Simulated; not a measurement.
# Monolayer GdBr: surface electronic structure, part 2 of 2

Wanted: the bands by layer, the work function or ionisation potential, and valence spectra of monolayer GdBr.

DFT, PBEsol+U, plane-wave PAW, default files, scalar-relativistic (the session's first sound run).

So far: The structure; The crystal that the slab is cut from; Relaxing the atoms; Layer-resolved bands, DOS and potential.

In doubt: too few empty bands were carried (steps 4, 6), so the values of those runs are not to be relied on.

### Step 4. Layer-resolved bands, DOS and potential (continued)

Regions along c: top from 12.5 to 18.2 Å, middle from 9.2 to 12.5 Å. The top region's edge passes close to a layer, so the weights are only a guide.

States with weight above 0.08 nearest the zero at K of the zone, within the window kept, -5.7 to -1.1 eV (levels that the program groups as degenerate share a row):

```csv
E (eV),"weight, total","weight, top","weight, middle",spin
-5.14,1.00,0.47,0.06,up
-5.07,1.00,0.48,0.05,up
-5.03,1.00,0.48,0.04,down
-4.98,1.00,0.48,0.03,down
-4.87,2.00,0.96,0.09,up
-4.74,2.00,0.97,0.07,down
-4.37,2.00,0.90,0.19,up
-4.23,2.00,0.93,0.14,down
```

States with weight above 0.08 nearest the zero at Γ of the zone, within the window kept, -5.7 to -1.1 eV (levels that the program groups as degenerate share a row):

```csv
E (eV),"weight, total","weight, top","weight, middle",spin
-5.25,1.00,0.40,0.21,down
-5.24,1.00,0.41,0.18,up
-4.98,1.00,0.44,0.11,down
-3.11,2.00,0.93,0.14,up
-3.07,2.00,0.96,0.08,down
-3.06,2.00,0.94,0.11,up
-3.06,2.00,0.97,0.06,down
-2.28,1.00,0.21,0.59,up
-1.51,1.00,0.16,0.68,down
-1.21,1.00,0.21,0.57,up
```

States with weight above 0.08 nearest the zero at M of the zone, within the window kept, -5.7 to -1.1 eV (levels that the program groups as degenerate share a row):

```csv
E (eV),"weight, total","weight, top","weight, middle",spin
-4.57,1.00,0.43,0.14,up
-4.49,1.00,0.44,0.12,up
-4.39,1.00,0.45,0.10,down
-4.33,1.00,0.46,0.08,down
-3.67,1.00,0.47,0.05,up
-3.61,1.00,0.48,0.03,down
-3.61,1.00,0.48,0.04,up
-3.58,1.00,0.49,0.03,down
-1.36,1.00,0.17,0.65,up
-1.24,1.00,0.17,0.66,up
```

The largest force component on a free atom is 0.059 eV/Å, a little over the usual target of 0.03 eV/Å. At the Fermi level the DOS is 1.76 states/eV a cell, and on the broadened curves Gd 5d holds 55 % of the total there.

### Step 5. With spin–orbit coupling

This step: DFT, PBEsol+U, plane-wave PAW, default files, with spin-orbit coupling.

Spin–orbit coupling splits and shifts levels of heavy atoms, so the bands are solved again with spinors.

Input file input.yaml:

```yaml
crystal:
  lattice:
    - [3.7136286707, 3.0e-10, 0.0]
    - [-1.8568143356, 3.2160967689, 0.0]
    - [0.0, 0.0, 21.685979128]
  atoms:
    - { symbol: Br, position: [0.6666666667, 0.3333333333, 0.6552486163] }
    - { symbol: Gd, position: [0.3333333333, 0.6666666667, 0.5650025549], spin: 7.0, spin_axis: [0, 0, 1] }
    - { symbol: Gd, position: [0.6666666667, 0.3333333333, 0.4349974451], spin: 7.0, spin_axis: [0, 0, 1] }
    - { symbol: Br, position: [0.3333333333, 0.6666666667, 0.3447513837] }
magnetization:
  noncollinear: true
  spin_orbit: true
kpoints:
  mp_grid: { grid: [12, 12, 1] }
  band_path:
    path:
      - [0.3333333333333, 0.3333333333333, 0.0]
      - [0.0, 0.0, 0.0]
      - [0.5, 0.0, 0.0]
      - [0.3333333333333, 0.3333333333333, 0.0]
    npoints: 20
scf:
  occupations: { method: fermi_dirac, width: 0.05 }
  n_extra_bands: 16
hamiltonian:
  xc: pbesol
  pseudopotentials: { kind: paw_fr }
  hubbard: [{ species: Gd, l: f, u_eff: 6 }]
output:
  forces: true
  write_potential: true
  volumetric_format: []
  fatbands: true
```

The run is started by

```bash
dft run input.yaml --threads 4 --pin off --max-ram 8192MiB --backend cpu --events-out ev --progress --plain --runs-dir out
```

It took 3.7 min on 4 threads of Arm Neoverse V2, shared host; peak memory 2.9 GiB.

Numbers from this step:

* free energy: -23954.0130 eV
* energy at zero smearing: -23954.0045 eV
* smearing term TS: 0.01692 eV
* Fermi energy: 1.979 eV
* magnetization: 15.56 μB
* absolute magnetization: 15.65 μB
* symmetry operations: 6
* work function, upper face: 4.393 eV
* work function, lower face: 4.393 eV

The electronic bands at the labelled points (eV, zero at the Fermi level; # counts the bands kept):

```csv
point,#9,#10,#11,#12,#13,#14,#15,#16
K,-0.99,-0.79,-0.68,-0.15,0.70,0.79,1.08,1.30
halfway,-1.80,-0.88,-0.66,-0.29,0.12,0.60,0.83,1.05
Γ,-2.25,-1.50,-1.20,-0.27,0.77,0.91,1.01,1.20
halfway,-1.95,-1.03,-0.84,-0.12,0.13,0.28,0.96,1.17
M,-1.35,-1.23,-0.95,-0.28,-0.07,0.05,0.70,1.69
halfway,-1.03,-0.98,-0.95,-0.18,0.28,0.40,0.85,1.45
K,-0.99,-0.79,-0.68,-0.15,0.70,0.79,1.08,1.30
```

The two runs compared:

```csv
quantity,this run,base run,difference
"work function, upper face (eV)",4.3926,4.4037,-0.0111
"work function, lower face (eV)",4.3926,4.4037,-0.0111
```

Of the bands kept, 2 cross the Fermi level on this path (spinor bands, one electron each).

### Step 6. A slab without images along the normal

This step: DFT, PBEsol+U, plane-wave PAW, default files, scalar-relativistic.

Cutting the Coulomb interaction along the normal removes the images by another route.

Input file input.yaml:

```yaml
crystal:
  lattice:
    - [3.7136286707, 3.0e-10, 0.0]
    - [-1.8568143356, 3.2160967689, 0.0]
    - [0.0, 0.0, 21.685979128]
  atoms:
    - { symbol: Br, position: [0.6666666667, 0.3333333333, 0.6552486163] }
    - { symbol: Gd, position: [0.3333333333, 0.6666666667, 0.5650025549], spin: 7.0 }
    - { symbol: Gd, position: [0.6666666667, 0.3333333333, 0.4349974451], spin: 7.0 }
    - { symbol: Br, position: [0.3333333333, 0.6666666667, 0.3447513837] }
  periodic: [true, true, false]
magnetization:
  spin_polarized: true
kpoints:
  mp_grid: { grid: [12, 12, 1] }
scf:
  occupations: { method: fermi_dirac, width: 0.05 }
  n_extra_bands: 8
hamiltonian:
  xc: pbesol
  pseudopotentials: { kind: paw }
  hubbard: [{ species: Gd, l: f, u_eff: 6 }]
output:
  forces: true
  write_potential: true
  volumetric_format: []
  dos:
    projected: true
    de: 0.05
    e_range: [-30, 12]
    method: { smearing: { sigma: 0.15, scheme: gaussian } }
```

The job ended after 18 s (4 threads; peak memory 1.2 GiB).

This step gave:

```
free energy               : -23933.4466 eV
energy at zero smearing   : -23933.4392 eV
smearing term TS          : 0.01492 eV
Fermi energy              : -4.404 eV
magnetization             : 15.64 μB
absolute magnetization    : 15.73 μB
symmetry operations       : 12
work function, upper face : 4.404 eV
work function, lower face : 4.404 eV
```

The planar mean, electrostatic potential oscillates, so the rows of the table below give means over windows of 1 Å about each position, cut where the curve ends. Its maxima inside the range that stand out by 2 % of the span (Å: eV): 8.3: -2.75, 10.9: 0.725, 13.3: -2.94. Its minima: 7.5: -10.5, 9.4: -12.5, 12.2: -12.5, 14.2: -10.6.

From the Fermi level. Planar mean, electrostatic potential against z; means over each step:

z (Å), planar mean, electrostatic potential (eV) and a bar from the least value:
```
        0        4.4 ##############################
        1        4.4 ##############################
        2        4.4 ##############################
        3        4.4 ##############################
        4        4.4 ##############################
        5        4.4 ##############################
        6        3.8 #############################
        7       -4.7 ###########
        8       -6.4 ########
        9       -9.2 ##
       10       -7.1 ######
       11       -0.6 ####################
       12      -10.2 
       13       -6.4 ########
       14       -8.4 ####
       15       -0.8 ###################
       16        4.2 ##############################
       17        4.4 ##############################
       18        4.4 ##############################
       19        4.4 ##############################
       20        4.4 ##############################
       21        4.4 ##############################
       22        4.4 ##############################
       23        4.4 ##############################
       24        4.4 ##############################
       25        4.4 ##############################
       26        4.4 ##############################
       27        4.4 ##############################
       28        4.4 ##############################
       29        4.4 ##############################
       30        4.4 ##############################
       31        4.4 ##############################
       32        4.4 ##############################
       33        4.4 ##############################
       34        4.4 ##############################
       35        4.4 ##############################
       36        4.4 ##############################
       37        4.4 ##############################
```

The two runs compared:

```csv
quantity,this run,base run,difference
DOS at the Fermi level (states/eV/cell),1.7554,1.7552,2.0e-4
```

The work function move by 0.00 eV at most against the base run, and the converged energy is the same to the last digits.

### Step 7. Spin texture

This step: DFT, PBEsol+U, plane-wave PAW, default files, with spin-orbit coupling.

With spinors each state has a spin direction, which spin-resolved photoemission measures; a small grid round the zone centre shows its winding.

Input file input.yaml:

```yaml
crystal:
  lattice:
    - [3.7136286707, 3.0e-10, 0.0]
    - [-1.8568143356, 3.2160967689, 0.0]
    - [0.0, 0.0, 21.685979128]
  atoms:
    - { symbol: Br, position: [0.6666666667, 0.3333333333, 0.6552486163] }
    - { symbol: Gd, position: [0.3333333333, 0.6666666667, 0.5650025549], spin: 7.0, spin_axis: [0, 0, 1] }
    - { symbol: Gd, position: [0.6666666667, 0.3333333333, 0.4349974451], spin: 7.0, spin_axis: [0, 0, 1] }
    - { symbol: Br, position: [0.3333333333, 0.6666666667, 0.3447513837] }
magnetization:
  noncollinear: true
  spin_orbit: true
kpoints:
  mp_grid: { grid: [12, 12, 1] }
  band_path:
    path:
      - [-0.1477606, -0.0540841, 0.0]
      - [-0.1108204, -0.0725542, 0.0]
      - [-0.0738803, -0.0910243, 0.0]
      - [-0.0369401, -0.1094944, 0.0]
      - [0.0, -0.1279644, 0.0]
      - [0.0369401, -0.1464345, 0.0]
      # [... 73 more points ...]
      - [0.1108204, 0.0725542, 0.0]
      - [0.1477606, 0.0540841, 0.0]
    npoints: 1
scf:
  occupations: { method: fermi_dirac, width: 0.05 }
  n_extra_bands: 16
hamiltonian:
  xc: pbesol
  pseudopotentials: { kind: paw_fr }
  hubbard: [{ species: Gd, l: f, u_eff: 6 }]
output:
  forces: true
  write_potential: true
  volumetric_format: []
  fatbands: true
```

The job ended after 4.9 min (4 threads; peak memory 3.5 GiB).

Numbers from this step:

- free energy: -23954.0130 eV
- energy at zero smearing: -23954.0045 eV
- smearing term TS: 0.01692 eV
- Fermi energy: 1.979 eV
- magnetization: 15.56 μB
- absolute magnetization: 15.65 μB
- symmetry operations: 6
- work function, upper face: 4.393 eV
- work function, lower face: 4.393 eV

Band 52 along the map's middle row and column:

```csv
kx (1/Å),ky (1/Å),E (eV),<σx>,<σy>,<σz>
0.00,-0.25,0.55,0.00,0.00,0.99
0.00,-0.19,0.70,0.00,0.00,0.99
-0.25,0.00,0.59,0.00,-0.01,0.99
-0.19,0.00,0.72,0.00,-0.01,0.99
0.19,0.00,0.72,0.00,-0.01,0.99
0.25,0.00,0.59,0.00,-0.01,0.99
0.00,0.19,0.70,0.00,0.00,0.99
0.00,0.25,0.55,0.00,0.00,0.99
```

Over the map, band 52 has a mean tangential spin of +0.00, a mean radial spin of +0.00 and a mean |σz| of 0.99, mostly out of the plane. Bands are counted by energy, so a crossing mixes characters, and in degenerate pairs only the sum is defined.

### Step 8. Summary of results

```yaml
work_function: 4.40 eV
```

The Fermi level of monolayer GdBr lies 4.40 eV below the vacuum. At 21.2 eV the valence spectrum has its highest listed peaks within 10.8 eV at 3.6 eV (Br 4p), 4.5 eV (Br 4p) and 5.2 eV (Br 4p). At 1486.7 eV the valence spectrum has its highest listed peak within 13 eV at 8.5 eV (Gd 4f). The shell named is the one with most of the intensity, cross sections included, not always the one with most states there. In the main run, from 1486.7 eV towards hard X-rays the Br 4s share grows by 9 points, as its cross section falls more slowly with photon energy than those of the shells it gains on. With spin-orbit coupling on, the work function stays within 0.02 eV. With Coulomb interaction cut along the normal, the work function stays within 0.02 eV. The state is magnetic, reached from one typed start. The structure comes from a computed Materials Project entry, not from a measurement. Band theory can't give the multiplets or the screened and unscreened peaks that open f shells show in photoemission, so the f part is a rough guide. Small or evenly spaced maxima in the DOS and spectra can be ripples of the k-mesh.

[Logs are printed without paths, hosts, clocks, repeated set-up lines and the standing remarks that a program may print on its own settings, such as how far it seeks lower states.]

[Hosts, paths, dates, database ids (printed as entryN), source tags and the programs' standing remarks are cut or masked in the printed files.]

[Maps of the electrostatic potential energy from the program leave out the sawtooth potential of an applied field or a dipole correction, so their vacuum need not be flat; work functions include it.]
